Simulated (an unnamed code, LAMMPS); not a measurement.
**Molecular dynamics of a frame of liquid 67SiO2-18Na2O-15SrO (mol %) from 3300 K, run at 300 K (111 atoms)**

Aim: follow a frame of liquid 67SiO2-18Na2O-15SrO (mol %) from 3300 K, run at 300 K (111 atoms) for a short time with forces from DFT, then look at structure and electrons in the last frame.

Program: the unnamed code. Level of theory: Kohn-Sham DFT, PBE, PAW (set soft_2), plane waves. Results are calculated unless marked as measured.

Report form: the programs' logs are mostly left out.

### Step 1. The starting structure

The cell holds 111 atoms: 26 Si, 14 Na, 6 Sr and 65 O. Cell: a = 11.680 Å, b = 11.680 Å, c = 11.680 Å, α = 90.0°, β = 90.0°, γ = 90.0°. 111 atoms (26 Si, 14 Na, 6 Sr, 65 O) placed at random at 2.73 g/cm³, melted at 4000 K for 10 ps at fixed volume with the Morse and Coulomb pair potential with partial charges (Pedone, Malavasi, Menziani, Cormack and Segre, J. Phys. Chem. B 110, 11780 (2006)). Snapshot at the end of a hold of 10 ps at 3300 K and fixed volume.

Before any run, some limits are plain. The network of bonds at the start is that of the classical potential that made the cell, and needn't be the one that DFT or experiment would give. The cell was made at 3300 K but the dynamics is set to 300 K: the trajectory isn't one at 3300 K. The Brillouin zone is sampled at Γ only, in a cell whose shortest periodic width is 12 Å.

### Step 2. Making the structure

A classical potential makes the cell.

This step: classical MD, Morse and Coulomb pair potential with partial charges (Pedone, Malavasi, Menziani, Cormack and Segre, J. Phys. Chem. B 110, 11780 (2006)) (LAMMPS 22 Jul 2025 - Update 4).

in.lmp

```
# melt-quench of Si26Na14Sr6O65
units metal
atom_style charge
boundary p p p
region box block 0 11.6800 0 11.6800 0 11.6800
create_box 4 box
mass 1 28.0850   # Si
mass 2 22.9898   # Na
mass 3 87.6200   # Sr
mass 4 15.9990   # O
create_atoms 1 random 26 639355 NULL overlap 1.5 maxtry 2000
create_atoms 2 random 14 639362 NULL overlap 1.5 maxtry 2000
create_atoms 3 random 6 639369 NULL overlap 1.5 maxtry 2000
create_atoms 4 random 65 639376 NULL overlap 1.5 maxtry 2000
pair_style hybrid/overlay pedone 5.5 coul/long 8.0
pair_coeff * * coul/long
pair_coeff 1 4 pedone 0.340554 2.006700 2.100000 1   # Si-O
pair_coeff 2 4 pedone 0.023363 1.763867 3.006315 5   # Na-O
pair_coeff 3 4 pedone 0.019623 1.886000 3.328330 3   # Sr-O
pair_coeff 4 4 pedone 0.042395 1.379316 3.618701 22   # O-O
set type 1 charge 2.4
set type 2 charge 0.6
set type 3 charge 1.2
set type 4 charge -1.2
kspace_style pppm 1.0e-4
neigh_modify delay 0 every 1 check yes
thermo_style custom step time temp pe press density
thermo_modify norm yes
timestep 0.002
thermo 100
min_style cg
minimize 1e-4 1e-4 200 2000
reset_timestep 0
velocity all create 4000 639356 mom yes dist gaussian
# [... 14 lines left out ...]
compute msd all msd com yes
thermo 1250
fix md all nvt temp 3300 3300 0.2
run 5000 post no
print "== T3300: mean square displacement over the hold $(c_msd[4]:%.2f) A^2"
unfix md
uncompute msd
write_dump all custom T3300.dump id type xs ys zs modify sort id
```

Command:

```
$ lmp -in in.lmp -log none -nocite
```

### Step 3. Single point at the start

A single point comes first, to see the forces before anything moves.

input.yaml

```yaml
crystal:
  lattice:
    - [11.68, 0.0, 0.0]
    - [0.0, 11.68, 0.0]
    - [0.0, 0.0, 11.68]
  atoms:
    - { symbol: Si, position: [0.54571, 0.56387, 0.80983] }
    - { symbol: Si, position: [0.03753, 0.0457, 0.41366] }
    - { symbol: Si, position: [0.21678, 0.50579, 0.39735] }
    - { symbol: Si, position: [0.59387, 0.22334, 0.32963] }
    - { symbol: Si, position: [0.4585, 0.81622, 0.14662] }
    - { symbol: Si, position: [0.6843, 0.58009, 0.58954] }
    - { symbol: Si, position: [0.99035, 0.72908, 0.1056] }
    - { symbol: Si, position: [0.17867, 0.07606, 0.05218] }
    - { symbol: Si, position: [0.47938, 0.60664, 0.40924] }
    - { symbol: Si, position: [0.89564, 0.63408, 0.50429] }
    - { symbol: Si, position: [0.06769, 0.78758, 0.3562] }
    - { symbol: Si, position: [0.60213, 0.1013, 0.56487] }
    - { symbol: Si, position: [0.06672, 0.52327, 0.62532] }
    - { symbol: Si, position: [0.39054, 0.38943, 0.89384] }
    - { symbol: Si, position: [0.85679, 0.10347, 0.62717] }
    - { symbol: Si, position: [0.36825, 0.00494, 0.65904] }
    - { symbol: Si, position: [0.81339, 0.04879, 0.27995] }
    - { symbol: Si, position: [0.08415, 0.8759, 0.87864] }
    - { symbol: Si, position: [0.47556, 0.83367, 0.87947] }
    - { symbol: Si, position: [0.40498, 0.06524, 0.20037] }
    - { symbol: Si, position: [0.0083, 0.28194, 0.79782] }
    - { symbol: Si, position: [0.23229, 0.19707, 0.82326] }
    - { symbol: Si, position: [0.00886, 0.50349, 0.24228] }
    - { symbol: Si, position: [0.28329, 0.18035, 0.43446] }
    - { symbol: Si, position: [0.60298, 0.59797, 0.17429] }
    - { symbol: Si, position: [0.59717, 0.2073, 0.87209] }
    - { symbol: Na, position: [0.33646, 0.34488, 0.56755] }
    - { symbol: Na, position: [0.80902, 0.47389, 0.34977] }
    - { symbol: Na, position: [0.75756, 0.75678, 0.36903] }
    - { symbol: Na, position: [0.57164, 0.35102, 0.64212] }
    - { symbol: Na, position: [0.0744, 0.26661, 0.25898] }
    - { symbol: Na, position: [0.17215, 0.76374, 0.60869] }
    - { symbol: Na, position: [0.20516, 0.79327, 0.00997] }
    - { symbol: Na, position: [0.10182, 0.97515, 0.65602] }
    - { symbol: Na, position: [0.63239, 0.94763, 0.06644] }
    - { symbol: Na, position: [0.32964, 0.61641, 0.03419] }
    - { symbol: Na, position: [0.69959, 0.36616, 0.085] }
    - { symbol: Na, position: [0.81066, 0.4354, 0.82562] }
    - { symbol: Na, position: [0.50024, 0.89981, 0.40726] }
    - { symbol: Na, position: [0.14253, 0.50257, 0.848] }
    - { symbol: Sr, position: [0.85964, 0.25644, 0.06862] }
    - { symbol: Sr, position: [0.3516, 0.68359, 0.67337] }
    - { symbol: Sr, position: [0.74189, 0.69144, 0.97833] }
    - { symbol: Sr, position: [0.40124, 0.39319, 0.16348] }
    - { symbol: Sr, position: [0.74989, 0.79043, 0.71955] }
    - { symbol: Sr, position: [0.80322, 0.05493, 0.86108] }
    - { symbol: O, position: [0.1692, 0.11228, 0.42997] }
    - { symbol: O, position: [0.95655, 0.58356, 0.59014] }
    - { symbol: O, position: [0.05866, 0.77388, 0.22386] }
    - { symbol: O, position: [0.03494, 0.38889, 0.68837] }
    - { symbol: O, position: [0.4478, 0.28357, 0.94973] }
    - { symbol: O, position: [0.3486, 0.50402, 0.36759] }
    - { symbol: O, position: [0.23419, 0.15899, 0.94906] }
    - { symbol: O, position: [0.50978, 0.16594, 0.26113] }
    - { symbol: O, position: [0.84342, 0.61792, 0.84326] }
    - { symbol: O, position: [0.25825, 0.33862, 0.80199] }
    - { symbol: O, position: [0.54726, 0.63597, 0.31662] }
    - { symbol: O, position: [0.36739, 0.77114, 0.21171] }
    - { symbol: O, position: [0.14638, 0.48345, 0.25978] }
    - { symbol: O, position: [0.88116, 0.20134, 0.72834] }
    - { symbol: O, position: [0.70986, 0.25528, 0.91956] }
    - { symbol: O, position: [0.32824, 0.45366, 0.98463] }
    - { symbol: O, position: [0.02341, 0.76862, 0.97073] }
    - { symbol: O, position: [0.52325, 0.99928, 0.6034] }
    - { symbol: O, position: [0.09996, 0.98049, 0.97328] }
    - { symbol: O, position: [0.29311, 0.30916, 0.40336] }
    - { symbol: O, position: [0.4401, 0.46887, 0.76589] }
    - { symbol: O, position: [0.96584, 0.55024, 0.36809] }
    - { symbol: O, position: [0.42956, 0.71081, 0.4787] }
    - { symbol: O, position: [0.74092, 0.12898, 0.55096] }
    - { symbol: O, position: [0.29601, 0.93033, 0.57455] }
    - { symbol: O, position: [0.73771, 0.18911, 0.28422] }
    - { symbol: O, position: [0.77235, 0.66513, 0.53454] }
    - { symbol: O, position: [0.71836, 0.53952, 0.16097] }
    - { symbol: O, position: [0.13415, 0.6896, 0.4162] }
    - { symbol: O, position: [0.94222, 0.05467, 0.32494] }
    - { symbol: O, position: [0.82914, 0.03047, 0.15095] }
    - { symbol: O, position: [0.00446, 0.33691, 0.90776] }
    [... 27 atom lines left out ...]
    - { symbol: O, position: [0.34793, 0.07835, 0.34398] }
    - { symbol: O, position: [0.10604, 0.18989, 0.76821] }
    - { symbol: O, position: [0.41396, 0.87591, 0.76892] }
    - { symbol: O, position: [0.92656, 0.39344, 0.23123] }
    - { symbol: O, position: [0.15607, 0.49599, 0.52254] }
    - { symbol: O, position: [0.09676, 0.12854, 0.1438] }
kpoints:
  mp_grid: { grid: [1, 1, 1] }
hamiltonian:
  xc: pbe
scf:
  occupations: { method: gaussian, width: 0.05 }
output:
  forces: true
  stress: true
```

Command:

```
$ dft run input.yaml --threads 4 --pin off --max-ram 8192MiB --backend cpu --events-out ev --progress --plain --runs-dir out
```

Elapsed: 17 s, on 4 threads of Arm Neoverse V2, shared host; peak memory 2.2 GiB; 66 s of CPU time.

Numbers from this run:

```
free energy            : -95555.6080 eV
free energy per atom   : -860.8613 eV/atom
SCF cycles             : 11
pressure               : 7.082 GPa
r.m.s. force component : 3.592 eV/Å
longest force          : 18.69 eV/Å
Fermi energy           : 5.753 eV
```

The r.m.s. force component of 3.6 eV/Å and the pressure of 7.1 GPa set the starting point.

Length of the force by element:

| element | coordination | atoms | mean length of the force (eV/Å) | spread | least | most |
| --- | --- | --- | --- | --- | --- | --- |
| Na | all | 14 | 1.83 | 1.00 | 0.707 | 4.05 |
| O | all | 65 | 4.36 | 3.94 | 0.977 | 18.7 |
| Si | all | 26 | 7.49 | 4.36 | 1.06 | 18.2 |
| Sr | all | 6 | 2.22 | 1.09 | 1.41 | 4.49 |

### Step 4. Dynamics started at 300 K

A Langevin thermostat couples each atom to a heat bath, at the price of damped dynamics. The time step is 1.0 fs.

input.yaml, as its differences from that of step 3:

```diff
@@ -16 +16,8 @@
   stress: true
+md:
+  timestep: 1.0
+  n_steps: 200
+  ensemble: nvt_langevin
+  temperature: 300
+  initial_velocities: maxwell_boltzmann
+  seed: 7146
```

Run time: 39 min. Hardware: 4 threads; peak memory 2.3 GiB.

The program notes that the SCF threshold is loose for the stress and it switched symmetry off.

The trajectory, sampled:

| time (fs) | T (K) | potential (meV/atom) |
| --- | --- | --- |
| 0.0 | 297 | 0.0 |
| 13.0 | 1498 | -177.2 |
| 27.0 | 1592 | -235.7 |
| 40.0 | 1763 | -310.9 |
| 53.0 | 1481 | -310.7 |
| 67.0 | 1348 | -339.3 |
| 80.0 | 1162 | -351.0 |
| 93.0 | 875 | -341.5 |
| 107.0 | 1020 | -376.4 |
| 120.0 | 854 | -377.3 |
| 133.0 | 803 | -387.1 |
| 147.0 | 755 | -397.5 |
| 160.0 | 719 | -410.0 |
| 173.0 | 663 | -416.3 |
| 187.0 | 618 | -421.2 |
| 200.0 | 554 | -428.1 |

Mean square displacement from the first frame to the last: Si 0.23 Å², Na 1.1 Å², Sr 0.57 Å², O 0.53 Å².

The mean square displacement by time lag:

| time lag (fs) | Na (Å²) | O (Å²) | Si (Å²) | Sr (Å²) |
| --- | --- | --- | --- | --- |
| 1.0 | 1.2e-4 | 1.6e-4 | 9.2e-5 | 3.0e-5 |
| 5.0 | 0.00309 | 0.00398 | 0.00225 | 7.7e-4 |
| 9.0 | 0.0100 | 0.0122 | 0.00680 | 0.00249 |
| 13.0 | 0.0208 | 0.0235 | 0.0127 | 0.00522 |
| 17.0 | 0.0352 | 0.0364 | 0.0190 | 0.00893 |
| 21.0 | 0.0530 | 0.0499 | 0.0247 | 0.0136 |
| 25.0 | 0.0738 | 0.0632 | 0.0296 | 0.0192 |
| 29.0 | 0.0973 | 0.0766 | 0.0339 | 0.0258 |
| 34.0 | 0.130 | 0.0936 | 0.0392 | 0.0352 |
| 38.0 | 0.157 | 0.108 | 0.0437 | 0.0436 |
| 42.0 | 0.186 | 0.122 | 0.0488 | 0.0529 |
| 46.0 | 0.216 | 0.137 | 0.0543 | 0.0628 |
| 50.0 | 0.246 | 0.151 | 0.0599 | 0.0734 |
| 54.0 | 0.277 | 0.164 | 0.0655 | 0.0846 |
| 58.0 | 0.307 | 0.176 | 0.0710 | 0.0964 |
| 62.0 | 0.337 | 0.187 | 0.0765 | 0.109 |
| 67.0 | 0.373 | 0.200 | 0.0833 | 0.125 |
| 71.0 | 0.402 | 0.209 | 0.0887 | 0.138 |
| 75.0 | 0.430 | 0.219 | 0.0938 | 0.151 |
| 79.0 | 0.457 | 0.228 | 0.0985 | 0.165 |
| 83.0 | 0.484 | 0.238 | 0.103 | 0.178 |
| 87.0 | 0.509 | 0.247 | 0.107 | 0.192 |
| 91.0 | 0.532 | 0.256 | 0.112 | 0.206 |
| 95.0 | 0.555 | 0.264 | 0.116 | 0.220 |
| 100.0 | 0.583 | 0.274 | 0.123 | 0.238 |

Over the second half of 200 fs the temperature averages 756 K, falling from about 931 to 602 K (means over the first and last quarter of that half). From first frame to last Na has the largest mean square displacement, 1.1 Å² at the end; the farthest move is 2.03 Å. The mean temperature of 756 K lies well off the 300 K of the input, so the thermostat hasn't yet brought the run to equilibrium. The run spans 0.20 ps, too short for its means to be equilibrium values.

### Step 5. Structure statistics late in the run

The g(r) is a mean over the second half; what follows it is taken at the last frame.

Bonds before and after, by the cutoffs listed below:

| pair | bonds before | bonds after | mean before (Å) | mean after (Å) | spread before (Å) | spread after (Å) |
| --- | --- | --- | --- | --- | --- | --- |
| O-Si | 102 | 104 | 1.659 | 1.651 | 0.155 | 0.063 |
| O-Na | 73 | 73 | 2.582 | 2.513 | 0.309 | 0.280 |

Density 2.73 g/cm³, 14.36 Å³ an atom.

Mean of 14 frames. Pair distribution functions g(r), in bins of 0.2 Å:

| r (Å) | total | O-O | O-Si | O-Na | O-Sr | Si-Si | Si-Na |
| --- | --- | --- | --- | --- | --- | --- | --- |
| 1.40 | 0.03 | 0.00 | 0.12 | 0.00 | 0.00 | 0.00 | 0.00 |
| 1.60 | 2.98 | 0.00 | 10.86 | 0.00 | 0.00 | 0.00 | 0.00 |
| 1.80 | 0.89 | 0.00 | 3.24 | 0.00 | 0.00 | 0.00 | 0.00 |
| 2.00 | 0.07 | 0.00 | 0.06 | 0.40 | 0.00 | 0.00 | 0.00 |
| 2.20 | 0.49 | 0.00 | 0.00 | 2.80 | 1.14 | 0.00 | 0.00 |
| 2.40 | 0.62 | 0.38 | 0.00 | 1.89 | 3.29 | 0.00 | 0.10 |
| 2.60 | 1.48 | 3.25 | 0.02 | 1.26 | 2.25 | 0.00 | 0.45 |
| 2.80 | 1.36 | 2.90 | 0.10 | 1.08 | 0.85 | 0.30 | 1.67 |
| 3.00 | 0.85 | 0.76 | 0.14 | 0.91 | 0.78 | 3.57 | 2.20 |
| 3.20 | 0.85 | 0.62 | 0.44 | 0.86 | 0.39 | 3.70 | 2.08 |
| 3.40 | 0.90 | 0.75 | 0.83 | 0.85 | 0.42 | 0.24 | 2.31 |
| 3.60 | 1.04 | 0.81 | 1.35 | 1.02 | 0.74 | 0.15 | 1.46 |
| 3.80 | 0.99 | 0.80 | 1.28 | 0.89 | 0.84 | 0.32 | 1.27 |
| 4.00 | 1.09 | 0.74 | 1.63 | 1.17 | 1.01 | 0.26 | 1.00 |
| 4.20 | 1.03 | 0.66 | 1.71 | 0.96 | 0.91 | 0.40 | 0.83 |
| 4.40 | 0.98 | 0.75 | 1.19 | 1.09 | 1.31 | 0.81 | 0.77 |
| 4.60 | 0.93 | 0.93 | 0.75 | 1.26 | 1.00 | 1.18 | 0.79 |
| 4.80 | 1.04 | 1.25 | 0.74 | 1.19 | 1.25 | 1.25 | 0.67 |
| 5.00 | 1.10 | 1.40 | 0.77 | 0.96 | 1.46 | 1.46 | 0.77 |
| 5.20 | 1.03 | 1.30 | 0.75 | 0.98 | 1.02 | 1.13 | 0.93 |
| 5.40 | 1.01 | 1.19 | 0.86 | 1.00 | 1.11 | 0.90 | 1.01 |
| 5.60 | 0.93 | 0.86 | 0.86 | 1.03 | 0.72 | 1.23 | 1.34 |

Bonds by pair of elements; cutoffs follow the first minimum of g(r), held within bounds set by covalent radii, and pairs that aren't listed don't count as bonded:

| pair A-B | cutoff (Å) | bonds | mean length (Å) | spread (Å) | shortest (Å) | B about A | A about B |
| --- | --- | --- | --- | --- | --- | --- | --- |
| O-Si | 2.16 | 104 | 1.65 | 0.063 | 1.47 | 1.6 | 4 |
| O-Na | 3.08 | 73 | 2.51 | 0.28 | 1.98 | 1.12 | 5.21 |
| O-Sr | 3.05 | 30 | 2.54 | 0.195 | 2.19 | 0.462 | 5 |

The cutoff for O-Sr falls short of the minimum of g(r), so counts run low and odd coordinations can be artefacts.

How many atoms have how many bonded neighbours:

| element | mean | 2 | 3 | 4 | 5 | 6 | 7 |
| --- | --- | --- | --- | --- | --- | --- | --- |
| Na | 5.21 | 1 | 0 | 0 | 8 | 4 | 1 |
| O | 3.19 | 9 | 38 | 15 | 3 | 0 | 0 |
| Si | 4 | 0 | 0 | 26 | 0 | 0 | 0 |
| Sr | 5 | 0 | 1 | 1 | 1 | 3 | 0 |

Bond angles (no mean is given where the spread exceeds 20°):

| angle | count | mean (°) | spread (°) |
| --- | --- | --- | --- |
| O-Na-O | 162 | - | - |
| O-Si-O | 156 | 109 | 6.9 |
| Na-O-Si | 106 | 103 | 17.1 |
| O-Sr-O | 64 | - | - |
| Si-O-Si | 40 | 138 | 11.4 |

Oxygen atoms by the number of network formers (Si, P, Ge, B, Al, As, Ga) bound to them:

| network formers bound to O | O atoms | per cent |
| --- | --- | --- |
| 0 | 1 | 1.5 |
| 1 | 24 | 36.9 |
| 2 | 40 | 61.5 |

Network units: each former by its oxygen neighbours and how many of them bridge to another former:

| former | O neighbours | bridging O | atoms |
| --- | --- | --- | --- |
| Si | 4 | 2 | 5 |
| Si | 4 | 3 | 14 |
| Si | 4 | 4 | 7 |

Bond length by coordination (bonds to H left out):

| element | coordination | atoms | mean bond length (Å) |
| --- | --- | --- | --- |
| Na | 2 | 1 | 2.35 |
| Na | 5 | 8 | 2.49 |
| Na | 6 | 4 | 2.54 |
| Na | 7 | 1 | 2.61 |
| O | 2 | 9 | 1.74 |
| O | 3 | 38 | 1.99 |
| O | 4 | 15 | 2.29 |
| O | 5 | 3 | 2.41 |
| Sr | 3 | 1 | 2.50 |
| Sr | 4 | 1 | 2.45 |
| Sr | 5 | 1 | 2.57 |
| Sr | 6 | 3 | 2.56 |

Rings of the network by King's shortest-path rule, up to 12 atoms, one path for each pair of neighbours; H, halogens, alkali and alkaline-earth atoms are left out, and the last column divides by all other atoms, bonded or not:

| ring size (atoms) | rings | per network atom |
| --- | --- | --- |
| 8 | 5 | 0.055 |
| 10 | 2 | 0.022 |
| 12 | 1 | 0.011 |

First main peaks of g(r), for some of the pairs, lie near 2.7 Å (O-O), 1.6 Å (O-Si), 2.2 Å (O-Na), 2.5 Å (O-Sr) and 3.1 Å (Si-Si). 62 % of the oxygens bridge two formers (Si) and 37 % are non-bridging; 2 % join none. The commonest Si unit has 4 oxygens, 3 of them shared with other formers (14 of 26 atoms). Rings of 8 atoms are the most common (62 % of those counted); sizes run from 8 to 12, where the search stops.

(Continued in part 2 of 2.)

[Logs are printed without paths, hosts, clocks, repeated set-up lines and the standing remarks that a program may print on its own settings, such as how far it seeks lower states.]

[Hosts, paths, dates, database ids (printed as entryN), source tags and the programs' standing remarks are cut or masked in the printed files.]
